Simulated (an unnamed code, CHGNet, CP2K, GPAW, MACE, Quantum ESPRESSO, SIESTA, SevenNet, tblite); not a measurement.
# GPAW runs on MgAl2C2 (P-3m1) (90 atoms), part 2 of 2

Wanted: GPAW inputs and outputs for MgAl2C2 (P-3m1) (90 atoms), checked against a plane-wave reference.

Program: GPAW 26.7.0; the method stands at each step. Banners, paths, timers and routine set-up lines are dropped from the logs unmarked, and long logs keep their key lines alone; longer cuts are marked.

So far. Step 3 (PBE, LCAO sz(dzp), h 0.2 Å): Against the first run (5.9 %), the force difference from the reference is 39 %, with 432 basis functions against 1278: the smaller basis costs accuracy. Step 4 (LDA, LCAO dzp, h 0.2 Å): Against the first run (5.9 %), the force difference from the reference is 1.5 %; another functional landing nearer a PBE reference means that errors partly cancel.

**5. PBE, LCAO szp(dzp), h 0.2 Å**

Method: Kohn-Sham DFT, PBE, PAW, atomic orbitals (szp(dzp)).

Input file run.py:

```python
import numpy as np
from ase.io import read
from gpaw import GPAW, FermiDirac

atoms = read("structure.xyz")
atoms.calc = GPAW(
    mode="lcao",
    basis="szp(dzp)",
    h=0.2,
    xc="PBE",
    kpts={"size": (1, 1, 1), "gamma": True},
    occupations=FermiDirac(0.05),
    maxiter=200,
    symmetry={"point_group": False},
    txt="gpaw.txt",
)
energy = atoms.get_potential_energy(force_consistent=True)
forces = atoms.get_forces()
print(f"energy {energy:.6f} eV")
print("forces (eV/A)")
for i, (a, f) in enumerate(zip(atoms, forces)):
    print(f"{i:4d} {a.symbol:2s} {f[0]:10.5f} {f[1]:10.5f} {f[2]:10.5f}")
print(f"Fermi level {atoms.calc.get_fermi_level():.4f} eV")
for k in range(len(atoms.calc.get_ibz_k_points())):
    for s in range(atoms.calc.get_number_of_spins()):
        e = atoms.calc.get_eigenvalues(kpt=k, spin=s)
        n = np.searchsorted(e, atoms.calc.get_fermi_level())
        print(f"k {k} spin {s} levels about the Fermi level:", np.round(e[max(n - 6, 0):n], 4).tolist(), "|", np.round(e[n:n + 6], 4).tolist())
```

Input file structure.xyz:

```xyz
90
Lattice="10.13100 0.00000 0.00000 -5.06550 8.77370 0.00000 0.00000 0.00000 11.63400" Properties=species:S:1:pos:R:3 pbc="T T T"
[... 90 atom lines left out: the same atoms as in the first run ...]
```

The run is started by

```
$ OMP_NUM_THREADS=1 python run.py > output.txt
```

The program printed:

```text
energy -451.583867 eV
forces (eV/A)
   0 Mg   -0.25103    0.19887   -0.24622
   1 Al   -1.80923   -0.45462   -2.04821
   2 Al   -1.31046   -0.23409    3.33792
   3 C     0.11714    0.46833   -1.91230
   4 C     1.38236   -0.67184    1.28004
   5 Mg    0.34843   -0.51531    0.48358
[...]
87 Al    0.64814   -0.56996    2.45656
  88 C    -1.40497   -0.15036   -0.04817
  89 C    -0.51736   -0.24728    1.47718
Fermi level 8.2223 eV
k 0 spin 0 levels about the Fermi level: [6.8324, 6.8697, 7.2096, 7.2245, 7.357, 7.3588] | [9.0675, 9.1084, 9.5749, 9.6861, 9.7403, 9.7918]
```

gpaw.txt:

```text
Input parameters:
  mode=LCAO(),
  basis={'default': 'szp(dzp)'},
  h=0.2,
  kpts=MonkhorstPack(size=(1, 1, 1), gamma=True),
  maxiter=200,
  occupations=Occupations(name='fermi-dirac', width=0.05, fixmagmom=False),
[... lines left out ...]
  Fermi-Dirac:
[... lines left out ...]
convergence criteria:
- Maximum [total energy] change in last 3 cyles: 0.0005 eV / valence electron
[... lines left out ...]
Converged in 10 steps
[... lines left out ...]
  Free energy:    -451.583867
[... lines left out ...]
Fermi level: 8.222
[... lines left out ...]
|        ... |               |           |
|        263 |        13.039 |     0.000 |
Gap: 1.709 eV
Transition (v -> c):
  (s=0, k=0, n=215, [0.00, 0.00, 0.00]) -> (s=0, k=0, n=216, [0.00, 0.00, 0.00])
No difference between direct/indirect transitions
```

Against the reference:

```
r.m.s. force component                           : 1.446 eV/Å
r.m.s. difference of force components            : 88.22 meV/Å
longest difference of force vectors              : 267.6 meV/Å
force difference over r.m.s. force               : 6.321 %
slope of forces against the reference's          : 1.035
correlation of force components                  : 0.9987
gap (highest filled to lowest empty level) : 1.709 eV
gap difference                                   : -0.1057 eV
```

This is a coarse setting, run to see what it loses.

Against the first run (5.9 %), the force difference from the reference is 6.3 %, with 846 basis functions against 1278.

**6. Side by side**

Differences are against the plane-wave reference, forces as r.m.s. over components; share is that over the reference's r.m.s. force, slope the least-squares factor from reference forces to these. Total energies of different programs have different zeros and aren't compared.

| run | Δ force, r.m.s. (meV/Å) | share (%) | slope | Δ gap (eV) | cores |
| --- | --- | --- | --- | --- | --- |
| reference | - | - | - | - | 2 |
| GPAW PBE, LCAO dzp, h 0.2 Å | 82.7 | 5.93 | 1.005 | -0.0217 | 1 |
| GPAW PBE, LCAO sz(dzp), h 0.2 Å (coarse) | 549 | 39.3 | 1.228 | 0.106 | 1 |
| GPAW LDA, LCAO dzp, h 0.2 Å | 20.6 | 1.48 | 0.998 | -0.0958 | 1 |
| GPAW PBE, LCAO szp(dzp), h 0.2 Å (coarse) | 88.2 | 6.32 | 1.035 | -0.106 | 1 |

Rows marked coarse were listed beforehand as settings not expected to be converged; some can still land near the reference.

**7. Outcome**

```json
{"nearest in forces": "GPAW LDA, LCAO dzp, h 0.2 Å, 1.5 %"}
```

What this shows: The PBE run in local orbitals, coarse settings apart, differs by 5.9 % (GPAW PBE, LCAO dzp, h 0.2 Å); basis, grid and potentials can all enter. Rows with another functional or a dispersion term differ by 1.5 % (GPAW LDA, LCAO dzp, h 0.2 Å), which mixes the change of model with differences of basis and potentials. Runs with settings chosen to be coarse differ by 6.3 % (GPAW PBE, LCAO szp(dzp), h 0.2 Å) to 39 % (GPAW PBE, LCAO sz(dzp), h 0.2 Å), their programs' other errors included. GPAW PBE, LCAO sz(dzp), h 0.2 Å stiffens the forces by a factor of 1.23 while following their directions (correlation 0.968); the slopes of the 4 GPAW runs lie between 1.00 and 1.23. At the same functional, gaps differ from the reference's 1.81 eV by between -0.11 and +0.11 eV. These are spacings on the run's k-points, which needn't hold the band edges. The potentials hold different valence shells: 288 electrons in the reference, 432 in GPAW; this bears on differences. The reference's stress is far from hydrostatic: its diagonal is 5.6, 6.0, -0.6 GPa, compression counted positive. The published positions, changed by the recipe (random displacements or longer bonds to H), lie far from the minimum at this level of theory. The reference's pressure of 3.7 GPa belongs to a cell and atoms that aren't relaxed at this level. The electronic-structure runs sample only Γ, in a cell whose shortest periodic width is 9 Å.

[Also dropped from logs without a mark: logging warnings of Python, and SIESTA's first energy breakdown and zero terms.]

[Logs are printed without paths, hosts, clocks, repeated set-up lines and the standing remarks that a program may print on its own settings, such as how far it seeks lower states.]

[Hosts, paths, dates, database ids (printed as entryN), source tags and the programs' standing remarks are cut or masked in the printed files.]

[This study's Quantum ESPRESSO runs used version 7.5.]
